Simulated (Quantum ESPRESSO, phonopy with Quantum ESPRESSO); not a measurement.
# PrP (Fm-3m): two roads to the force constants, part 2 of 4

Aim: phonons of PrP (Fm-3m) by perturbation theory and by displaced supercells.

Quantum ESPRESSO 7.5; DFT PBEsol, scalar-relativistic, plane waves, PseudoDojo norm-conserving, 4f in core pseudopotentials.

So far. Step 2 (A first look): No gap opens on this mesh, so smearing is kept; the start stands at -0.66 GPa. Step 4 (Ground state): The cell stands at -0.001 GPa, close enough for phonons. The relaxed cell has a = 5.865 Å (conventional setting).

## Step 5: Linear response on the mesh

Linear response treats each wavevector in the unit cell, with no supercell; the 2×2×2 mesh fixes the range of the force constants to be had.

File ph.in:

```
phonons
 &inputph
    prefix='x',
    outdir='./tmp',
    fildyn='x.dyn',
    tr2_ph=1.0d-18,
    alpha_mix(1)=0.4,
    nmix_ph=8,
    ldisp=.true.,
    nq1=2,
    nq2=2,
    nq3=2,
 /
```

Launch:

```bash
$ OMP_NUM_THREADS=1 mpirun -n 4 ph.x -nk 4 -in ph.in > ph.out
```

What it wrote:

```text
[banners, grids, parts of the stress and lines that vanish by symmetry left out]
[banner, memory and clock lines left out]
Program PHONON v.7.5

     ./tmp/x.save/

     IMPORTANT: XC functional enforced from input :
     Exchange-correlation= PBESOL
                           (   1   4  10   8   0   0   0)
     Any further DFT definition will be discarded
     Please, verify this is what you really want

     G-vector sticks info

     Reading collected, re-writing distributed wavefunctions in ./tmp/

     Dynamical matrices for ( 2, 2, 2)  uniform grid of q-points
     (   3 q-points):
       N         xq(1)         xq(2)         xq(3)
       1   0.000000000   0.000000000   0.000000000
       2   0.500000000  -0.500000000   0.500000000
       3   0.000000000  -1.000000000   0.000000000

     Number and degeneracy of irreps per q-point
       N         xq(1)         xq(2)         xq(3)   N irreps
       1   0.000000000   0.000000000   0.000000000       2
        3   3
       2   0.500000000  -0.500000000   0.500000000       4
        1   2   1   2
       3   0.000000000  -1.000000000   0.000000000       4
        1   1   2   2

     Calculation of q =    0.0000000   0.0000000   0.0000000

     phonons

     bravais-lattice index     =            2
     lattice parameter (alat)  =      11.0837  a.u.
     unit-cell volume          =     340.4059 (a.u.)^3
     number of atoms/cell      =            2
     number of atomic types    =            2
     kinetic-energy cut-off    =      44.0000  Ry
     charge density cut-off    =     176.0000  Ry
     convergence threshold     =      1.0E-18
     beta                      =       0.4000
     number of iterations used =            8
     Exchange-correlation= PBESOL
                           (   1   4  10   8   0   0   0)

     celldm(1)=   11.08372  celldm(2)=    0.00000  celldm(3)=    0.00000
     celldm(4)=    0.00000  celldm(5)=    0.00000  celldm(6)=    0.00000

     crystal axes: (cart. coord. in units of alat)
               a(1) = ( -0.5000  0.0000  0.5000 )
               a(2) = (  0.0000  0.5000  0.5000 )
               a(3) = ( -0.5000  0.5000  0.0000 )

     reciprocal axes: (cart. coord. in units 2 pi/alat)
               b(1) = ( -1.0000 -1.0000  1.0000 )
               b(2) = (  1.0000  1.0000  1.0000 )
               b(3) = ( -1.0000  1.0000 -1.0000 )

     Atoms inside the unit cell:

     Cartesian axes

     site n.  atom      mass           positions (alat units)
        1  Pr    140.9077   tau(    1) = (   -0.50000    0.50000    0.50000  )
        2  P      30.9738   tau(    2) = (    0.00000    0.00000    0.00000  )

     Computing dynamical matrix for
                    q = (   0.0000000   0.0000000   0.0000000 )

     49 Sym.Ops. (with q -> -q+G )

     G cutoff =  547.6767  (  13443 G-vectors)     FFT grid: ( 36, 36, 36)

     number of k points=    47  Marzari-Vanderbilt smearing, width (Ry)=  0.0200

     PseudoPot. # 1 for Pr read from file:
     ./pseudo/Pr.upf
     Pseudo is Norm-conserving + core correction, Zval = 11.0
     Using radial grid of 1772 points,  7 beta functions with:
                l(1) =   0
                l(2) =   0
                l(3) =   1
                l(4) =   1
                l(5) =   2
                l(6) =   2
                l(7) =   3

     PseudoPot. # 2 for P  read from file:
     ./pseudo/P.upf
     Pseudo is Norm-conserving + core correction, Zval =  5.0
     Using radial grid of 1298 points,  6 beta functions with:
                l(1) =   0
                l(2) =   0
                l(3) =   1
                l(4) =   1
                l(5) =   2
                l(6) =   2

     Mode symmetry, O_h (m-3m)  point group:

     Atomic displacements:
     There are    2 irreducible representations

     Representation     1      3 modes -  To be done

     Representation     2      3 modes -  To be done

     Alpha used in Ewald sum =   1.7000

     Representation #   1 modes #   1   2   3

     Self-consistent Calculation
      thresh= 1.000E-02 alpha_mix =  0.400 |ddv_scf|^2 =  1.371E-07
      thresh= 3.703E-05 alpha_mix =  0.400 |ddv_scf|^2 =  5.892E-09
      thresh= 7.676E-06 alpha_mix =  0.400 |ddv_scf|^2 =  3.794E-10
      thresh= 1.948E-06 alpha_mix =  0.400 |ddv_scf|^2 =  1.445E-11
      thresh= 3.801E-07 alpha_mix =  0.400 |ddv_scf|^2 =  1.344E-13
      thresh= 3.667E-08 alpha_mix =  0.400 |ddv_scf|^2 =  2.540E-14
      thresh= 1.594E-08 alpha_mix =  0.400 |ddv_scf|^2 =  8.369E-17
      thresh= 9.148E-10 alpha_mix =  0.400 |ddv_scf|^2 =  1.122E-18
      thresh= 1.059E-10 alpha_mix =  0.400 |ddv_scf|^2 =  6.102E-20

     End of self-consistent calculation

     Convergence has been achieved

     Representation #   2 modes #   4   5   6

     Self-consistent Calculation
      thresh= 1.000E-02 alpha_mix =  0.400 |ddv_scf|^2 =  6.690E-07
      thresh= 8.179E-05 alpha_mix =  0.400 |ddv_scf|^2 =  3.750E-08
      thresh= 1.936E-05 alpha_mix =  0.400 |ddv_scf|^2 =  1.845E-09
      thresh= 4.295E-06 alpha_mix =  0.400 |ddv_scf|^2 =  7.885E-11
      thresh= 8.880E-07 alpha_mix =  0.400 |ddv_scf|^2 =  9.276E-13
[...]
End of self-consistent calculation

     Convergence has been achieved

     Number of q in the star =    1
     List of q in the star:
          1   0.000000000   0.000000000   0.000000000

     Diagonalizing the dynamical matrix

     q = (    0.000000000   0.000000000   0.000000000 )

 **************************************************************************
     freq (    1) =      -0.156106 [THz] =      -5.207138 [cm-1]
     freq (    2) =      -0.156106 [THz] =      -5.207138 [cm-1]
     freq (    3) =      -0.156106 [THz] =      -5.207138 [cm-1]
     freq (    4) =       6.171087 [THz] =     205.845308 [cm-1]
     freq (    5) =       6.171087 [THz] =     205.845308 [cm-1]
     freq (    6) =       6.171087 [THz] =     205.845308 [cm-1]
 **************************************************************************

     Mode symmetry, O_h (m-3m)  point group:

     freq (   1-   3) =         -5.2  [cm-1]   --> T_1u G_15  G_4- I
     freq (   4-   6) =        205.8  [cm-1]   --> T_1u G_15  G_4- I

     Calculation of q =    0.5000000  -0.5000000   0.5000000
     [... set-up and bands at k+q left out ...]

     Mode symmetry, D_3d (-3m)  point group:

     Atomic displacements:
     There are    4 irreducible representations

     Representation     1      1 modes -  To be done

     Representation     2      2 modes -  To be done

     Representation     3      1 modes -  To be done

     Representation     4      2 modes -  To be done

     Message from routine init_vloc:
     Interpolation table for Vloc re-allocated

     Alpha used in Ewald sum =   1.7000

     Representation #   1 mode #   1

     Self-consistent Calculation

[...]
End of self-consistent calculation

     Convergence has been achieved

     Representation #   2 modes #   2   3

     Self-consistent Calculation

[...]
End of self-consistent calculation

     Convergence has been achieved

     Representation #   3 mode #   4

     Self-consistent Calculation

[...]
End of self-consistent calculation

     Convergence has been achieved

     Representation #   4 modes #   5   6

     Self-consistent Calculation

[...]
End of self-consistent calculation

     Convergence has been achieved

     Number of q in the star =    4
     List of q in the star:
          1   0.500000000  -0.500000000   0.500000000
          2   0.500000000   0.500000000  -0.500000000
          3  -0.500000000  -0.500000000  -0.500000000
          4   0.500000000  -0.500000000  -0.500000000

     Diagonalizing the dynamical matrix

     q = (    0.500000000  -0.500000000   0.500000000 )

 **************************************************************************
     freq (    1) =       3.253368 [THz] =     108.520659 [cm-1]
     freq (    2) =       3.253368 [THz] =     108.520659 [cm-1]
     freq (    3) =       5.090484 [THz] =     169.800264 [cm-1]
     freq (    4) =       7.220480 [THz] =     240.849279 [cm-1]
     freq (    5) =       7.220480 [THz] =     240.849279 [cm-1]
     freq (    6) =       8.691856 [THz] =     289.929097 [cm-1]
 **************************************************************************

     Mode symmetry, D_3d (-3m)  point group:

     freq (   1-   2) =        108.5  [cm-1]   --> E_g  L_3
     freq (   3-   3) =        169.8  [cm-1]   --> A_1g L_1
     freq (   4-   5) =        240.8  [cm-1]   --> E_u  L_3'
     freq (   6-   6) =        289.9  [cm-1]   --> A_2u L_2'

     Calculation of q =    0.0000000  -1.0000000   0.0000000
     [... set-up and bands at k+q left out ...]

     Mode symmetry, D_4h(4/mmm) point group:

     Atomic displacements:
     There are    4 irreducible representations

     Representation     1      1 modes -  To be done

     Representation     2      1 modes -  To be done

     Representation     3      2 modes -  To be done

     Representation     4      2 modes -  To be done

     Alpha used in Ewald sum =   1.7000

     Representation #   1 mode #   1

     Self-consistent Calculation

[...]
End of self-consistent calculation

     Convergence has been achieved

     Representation #   2 mode #   2

     Self-consistent Calculation

[...]
End of self-consistent calculation

     Convergence has been achieved

     Representation #   3 modes #   3   4

     Self-consistent Calculation

[...]
End of self-consistent calculation

     Convergence has been achieved

     Representation #   4 modes #   5   6

     Self-consistent Calculation

[...]
thresh= 8.326E-06 alpha_mix =  0.400 |ddv_scf|^2 =  2.500E-10

      thresh= 1.581E-06 alpha_mix =  0.400 |ddv_scf|^2 =  3.496E-12

      thresh= 1.870E-07 alpha_mix =  0.400 |ddv_scf|^2 =  9.972E-14

      thresh= 3.158E-08 alpha_mix =  0.400 |ddv_scf|^2 =  6.703E-15

      thresh= 8.187E-09 alpha_mix =  0.400 |ddv_scf|^2 =  5.295E-17

      thresh= 7.276E-10 alpha_mix =  0.400 |ddv_scf|^2 =  4.505E-18

      thresh= 2.122E-10 alpha_mix =  0.400 |ddv_scf|^2 =  3.855E-20

     End of self-consistent calculation

     Convergence has been achieved

     Number of q in the star =    3
     List of q in the star:
          1   0.000000000  -1.000000000   0.000000000
          2  -1.000000000   0.000000000   0.000000000
          3   0.000000000   0.000000000   1.000000000

     Diagonalizing the dynamical matrix

     q = (    0.000000000  -1.000000000   0.000000000 )

 **************************************************************************
     freq (    1) =       2.912102 [THz] =      97.137280 [cm-1]
     freq (    2) =       2.912102 [THz] =      97.137280 [cm-1]
     freq (    3) =       3.850400 [THz] =     128.435526 [cm-1]
     freq (    4) =       6.476185 [THz] =     216.022284 [cm-1]
     freq (    5) =       6.476185 [THz] =     216.022284 [cm-1]
     freq (    6) =       7.531653 [THz] =     251.228905 [cm-1]
 **************************************************************************

     Mode symmetry, D_4h(4/mmm) point group:

     freq (   1-   2) =         97.1  [cm-1]   --> E_u  X_5' M_5'
     freq (   3-   3) =        128.4  [cm-1]   --> A_2u X_4' M_4'
     freq (   4-   5) =        216.0  [cm-1]   --> E_u  X_5' M_5'
     freq (   6-   6) =        251.2  [cm-1]   --> A_2u X_4' M_4'


[key lines of the parts left out:]
the Fermi energy is     9.6245 ev
```

The job ended after 6.3 min (4 MPI ranks of Arm Neoverse V1, shared host).

Read from the output:

```
largest acoustic frequency at the zone centre before the sum rule  : -5.21 cm⁻¹
highest optical zone-centre mode (no LO-TO term)                   : 205.8 cm⁻¹
lowest optical zone-centre mode                                    : 205.8 cm⁻¹
lowest mode on the q mesh (acoustic ones at the zone centre apart) : 97.14 cm⁻¹
```

Frequencies (cm⁻¹) at each irreducible wavevector; negative means imaginary. Frequencies by wavevector:

```tsv
q (fractions)	star	mode 1	mode 2	mode 3	mode 4	mode 5	mode 6
0 0 0	1	-5.21	-5.21	-5.21	205.8	205.8	205.8
0 0 -0.5	4	108.5	108.5	169.8	240.8	240.8	289.9
0 -0.5 -0.5	3	97.14	97.14	128.4	216	216	251.2
```

The acoustic modes at Γ come out as far as 5.2 cm⁻¹ from zero, where they should vanish, a small numerical error.

## Step 6: Force constants in real space

The dynamical matrices of the mesh are Fourier-transformed to force constants in real space.

File q2r.in:

```
 &input
    fildyn='x.dyn',
    zasr='simple',
    flfrc='x.fc',
 /
```

Launch:

```bash
$ q2r.x < q2r.in > q2r.out
```

What it wrote:

```text
[banners, grids, parts of the stress and lines that vanish by symmetry left out]
[banner, memory and clock lines left out]
Program Q2R v.7.5

  reading grid info from file x.dyn0

  reading force constants from file x.dyn1
  Dielectric Tensor not found
  nqs=            1
 q=   0.00000000  0.00000000  0.00000000
  reading force constants from file x.dyn2
  nqs=            4
 q=   0.50000000 -0.50000000  0.50000000
[...]
reading force constants from file x.dyn3
  nqs=            3
[...]
q=  -1.00000000  0.00000000  0.00000000
 q=   0.00000000  0.00000000  1.00000000

      q-space grid ok, #points =    8

      fft-check success (sum of imaginary terms < 10^-12)
```

Run time: 0.47 s. Hardware: 1 thread.

## Step 7: Dispersion

From the force constants any wavevector is cheap; points of the mesh come back as solved, but for the sum rule and, in polar crystals, the LO-TO term at Γ; the rest is interpolation.

File matdyn.in:

```
 &input
    asr='simple',
    flfrc='x.fc',
    flfrq='x.freq',
    flvec='x.modes',
    q_in_band_form=.true.,
    q_in_cryst_coord=.true.,
 /
8
  0.0000000   0.0000000   0.0000000  12  ! GAMMA
 -0.0000000   0.5000000   0.5000000  12  ! X
 -0.0000000   0.6250000   0.3750000   1  ! U
 -0.3750000   0.3750000  -0.0000000  12  ! K
  0.0000000   0.0000000   0.0000000  12  ! GAMMA
 -0.0000000   0.5000000  -0.0000000  12  ! L
 -0.2500000   0.5000000   0.2500000  12  ! W
 -0.0000000   0.5000000   0.5000000   1  ! X
```

Launch:

```bash
$ matdyn.x -in matdyn.in > matdyn.out
```

What it wrote:

```text
[banner, memory and clock lines left out]
Program MATDYN v.7.5

 mass for atomic type   1 not given; uses mass from file x.fc
 mass for atomic type   2 not given; uses mass from file x.fc
     Message from routine matdyn:
     Z* not found in file x.fc, TO-LO splitting at q=0 will be absent!
     Message from routine matdyn:
     Z* not found in file x.fc, TO-LO splitting at q=0 will be absent!

Note: The following floating-point exceptions are signalling: IEEE_UNDERFLOW_FLAG
```

Run time: 0.48 s. Hardware: 1 thread.

Read from the output:

```yaml
lowest_frequency_on_the_path: 0 cm⁻¹
mean_frequency: 176.8 cm⁻¹
debye_temperature_second_moment: 351 K
logarithmic_mean_frequency: 163 cm⁻¹
```

Matdyn.x, sum rule simple. Phonon branches along the path, in cm⁻¹:

```tsv
point	branch 1	branch 2	branch 3	branch 4	branch 5	branch 6
Γ	0	0	0	206	206	206
halfway	84	84	120	225	225	235
X	97	97	128	216	216	251
halfway	99	108	128	218	224	253
U	103	128	128	222	241	256
jump to K	103	128	128	222	241	256
halfway	90	97	134	221	239	252
Γ	0	0	0	206	206	206
halfway	81	81	124	223	223	250
L	109	109	170	241	241	290
halfway	108	116	152	232	245	271
W	120	122	122	224	248	248
halfway	107	110	128	220	229	253
X	97	97	128	216	216	251
```

The phonon branches as a text plot (rows in cm⁻¹):

```
    284 |                                      ******
    272 |                                     *      **
    260 |                *******             *         **
    248 |        ******** **  ****          *       *************
    236 |      **        *      ***        *  *********     **
    224 |    *******  *********** **     *****         *********
    212 |****       ****         **********                    **
    199 |
    187 |
    175 |                                        **
    163 |                                      **  **
    151 |                    **               *      **
    139 |                 ***  **            *         **
    127 |       *************               *            ********
    115 |     **        *    **  *                ************
    103 |          *************  *        *  *********       ***
     91 |    *  ***            ***        *  *
     79 |   * **                 * *        *
     66 |    *                    *      * *
     54 |  **                      **     *
     42 |                           *   **
     30 | **                         ** *
     18 | *                          **
      6 |*                             *
         Γ           X  U|K            Γ         L        W     X
```

Lowest modes at the softest wavevector of the mesh; phase exp(i q.(R + tau)). Modes at q = (0.000, 0.500, 0.500), with each element's share of the kinetic energy:

```tsv
mode	frequency (cm⁻¹)	Pr %	P %
1	97.1	91	9
2	97.1	91	9
3	128.4	95	5
4	216.0	9	91
5	216.0	9	91
6	251.2	5	95
```

Displacements in mode 1 (97.1 cm⁻¹), the largest set to 1, in the home cell:
```
Pr1  0.00  0.00 -1.00
P2   0.00  0.00  0.69
```

Displacements in mode 6 (251.2 cm⁻¹), the largest set to 1, in the home cell:
```
Pr1  0.00 -0.11  0.00
P2   0.00  1.00  0.00
```

Force constants by pair (phonopy on the run's constants); pairs near half the supercell's span include their periodic images. Pair force constants, by row:

```tsv
atom	neighbour	distance (Å)	third of the trace (eV/Å²)	along the pair's line (eV/Å²)
Pr1	itself	0	7.911	–
Pr1	P	2.933	-0.6134	-1.46
Pr1	Pr	4.147	-0.469	-2.194
Pr1	P	5.079	-0.1395	-0.1395
Pr1	Pr	5.865	-1.137	-1.137
P2	itself	0	6.388	–
P2	Pr	2.933	-0.6134	-1.46
P2	P	4.147	-0.2036	-0.8659
P2	Pr	5.079	-0.1395	-0.1395
P2	P	5.865	-1.208	-1.208
```

Harmonic mean-square displacement, third of the trace. Mean-square displacements:

```tsv
T (K)	Pr1 U_eq (Å²)	P2 U_eq (Å²)
0	0.00108	0.00243
100	0.00176	0.00282
300	0.00455	0.00555
600	0.00895	0.01047
```

Mode patterns, pair constants, displacements and means over the zone were worked out by phonopy from the force constants of q2r.x.

All branches are real along the path.

## Step 8: Sums over the zone

Sums over the zone need many more wavevectors than were solved, so the interpolation is sampled on a dense mesh.

File matdyn.in:

```
 &input
    asr='simple',
    flfrc='x.fc',
    dos=.true.,
    fldos='x.dos',
    nk1=13,
    nk2=13,
    nk3=13,
    deltaE=1.0,
 /
```

Launch:

```bash
$ matdyn.x -in matdyn.in > matdyn.out
```

What it wrote:

```text
[banner, memory and clock lines left out]
Program MATDYN v.7.5

 mass for atomic type   1 not given; uses mass from file x.fc
 mass for atomic type   2 not given; uses mass from file x.fc
     Message from routine matdyn:
     Z* not found in file x.fc, TO-LO splitting at q=0 will be absent!

Note: The following floating-point exceptions are signalling: IEEE_UNDERFLOW_FLAG
```

The job ended after 2 s (1 thread).

Read from the output:

* share of modes beyond 3i cm⁻¹ on the dense interpolated mesh: 0
* zero-point energy per atom: 32.9 meV
* heat capacity at 300 K: 23.33 J/(mol atoms K)
* vibrational entropy at 300 K: 31.89 J/(mol atoms K)

The phonon density of states has structure finer than the step of the table below, so its rows give means over 5 cm⁻¹, whole bins alone (the curve runs from 0 to 289 cm⁻¹). Peaks (cm⁻¹: height): total 106.0: 0.142, 129.0: 0.0450, 225.0: 0.139, 254.0: 0.0631; P 225.0: 0.133, 254.0: 0.0609; Pr 106.0: 0.139, 129.0: 0.0432.

Tetrahedra. The phonon density of states by wavenumber; means over each step; values in 1/cm⁻¹/cell:

```tsv
wavenumber (cm⁻¹)	total	P	Pr
5	6.5e-6	0	6.5e-6
10	2.8e-5	4.0e-6	2.4e-5
15	6.4e-5	1.0e-5	5.4e-5
20	1.1e-4	2.0e-5	9.4e-5
25	1.8e-4	3.0e-5	1.5e-4
30	5.7e-4	9.4e-5	4.7e-4
35	7.9e-4	1.3e-4	6.6e-4
40	0.00106	1.6e-4	9.0e-4
45	0.00154	2.3e-4	0.00131
50	0.00219	3.2e-4	0.00188
55	0.00278	3.8e-4	0.00240
60	0.00353	4.5e-4	0.00308
65	0.00450	5.4e-4	0.00396
70	0.00600	6.6e-4	0.00534
75	0.00776	7.8e-4	0.00697
80	0.0101	9.1e-4	0.00919
85	0.0138	0.00110	0.0127
90	0.0195	0.00135	0.0181
95	0.0308	0.00183	0.0290
100	0.0601	0.00312	0.0570
105	0.107	0.00307	0.104
110	0.0635	0.00197	0.0616
115	0.0440	0.00154	0.0424
120	0.0366	0.00145	0.0352
125	0.0112	4.2e-4	0.0108
130	0.0347	0.00130	0.0334
135	0.0321	0.00104	0.0311
140	0.0291	8.2e-4	0.0283
145	0.0293	6.6e-4	0.0286
150	0.0204	4.2e-4	0.0199
155	0.0136	2.6e-4	0.0133
160	0.00893	1.3e-4	0.00880
165	0.00461	3.9e-5	0.00457
170	2.6e-4	5.0e-7	2.6e-4
175	0	0	0
180	0	0	0
185	0	0	0
190	0	0	0
195	0	0	0
200	0	0	0
205	1.9e-4	1.6e-4	3.3e-5
210	0.00563	0.00480	8.3e-4
215	0.0130	0.0115	0.00149
220	0.0406	0.0375	0.00312
225	0.111	0.106	0.00517
230	0.0776	0.0742	0.00332
235	0.0540	0.0516	0.00239
240	0.0549	0.0526	0.00228
245	0.0557	0.0534	0.00231
250	0.0362	0.0349	0.00130
255	0.0515	0.0499	0.00162
260	0.0370	0.0363	7.3e-4
265	0.0237	0.0234	3.6e-4
270	0.0160	0.0158	2.0e-4
275	0.0114	0.0113	1.1e-4
280	0.00792	0.00787	5.1e-5
285	0.00412	0.00411	1.4e-5
```

Harmonic thermodynamic functions per atom, summed over the density of states scaled to three modes an atom; melting is ignored. Thermodynamic functions:

```tsv
T (K)	F_vib (meV/atom)	S (J/mol-atom/K)	C_V (J/mol-atom/K)
0	32.9	0	0
50	32.57	2.513	6.217
100	29.44	9.795	15.02
200	12.19	22.75	21.56
300	-16.39	31.89	23.33
400	-53.13	38.71	24.02
500	-96.14	44.11	24.34
600	-144.2	48.56	24.52
700	-196.6	52.35	24.64
800	-252.6	55.65	24.71
900	-311.8	58.56	24.76
1000	-373.9	61.17	24.79
```

At 300 K the heat capacity has reached 94 % of the Dulong-Petit value.

[end of part 2 of 4]

[Host names and launcher messages were left out of these logs when they were recorded.]

[Logs are printed without paths, hosts, clocks, repeated set-up lines and the standing remarks that a program may print on its own settings, such as how far it seeks lower states.]

[Hosts, paths, dates, database ids (printed as entryN), source tags and the programs' standing remarks are cut or masked in the printed files.]
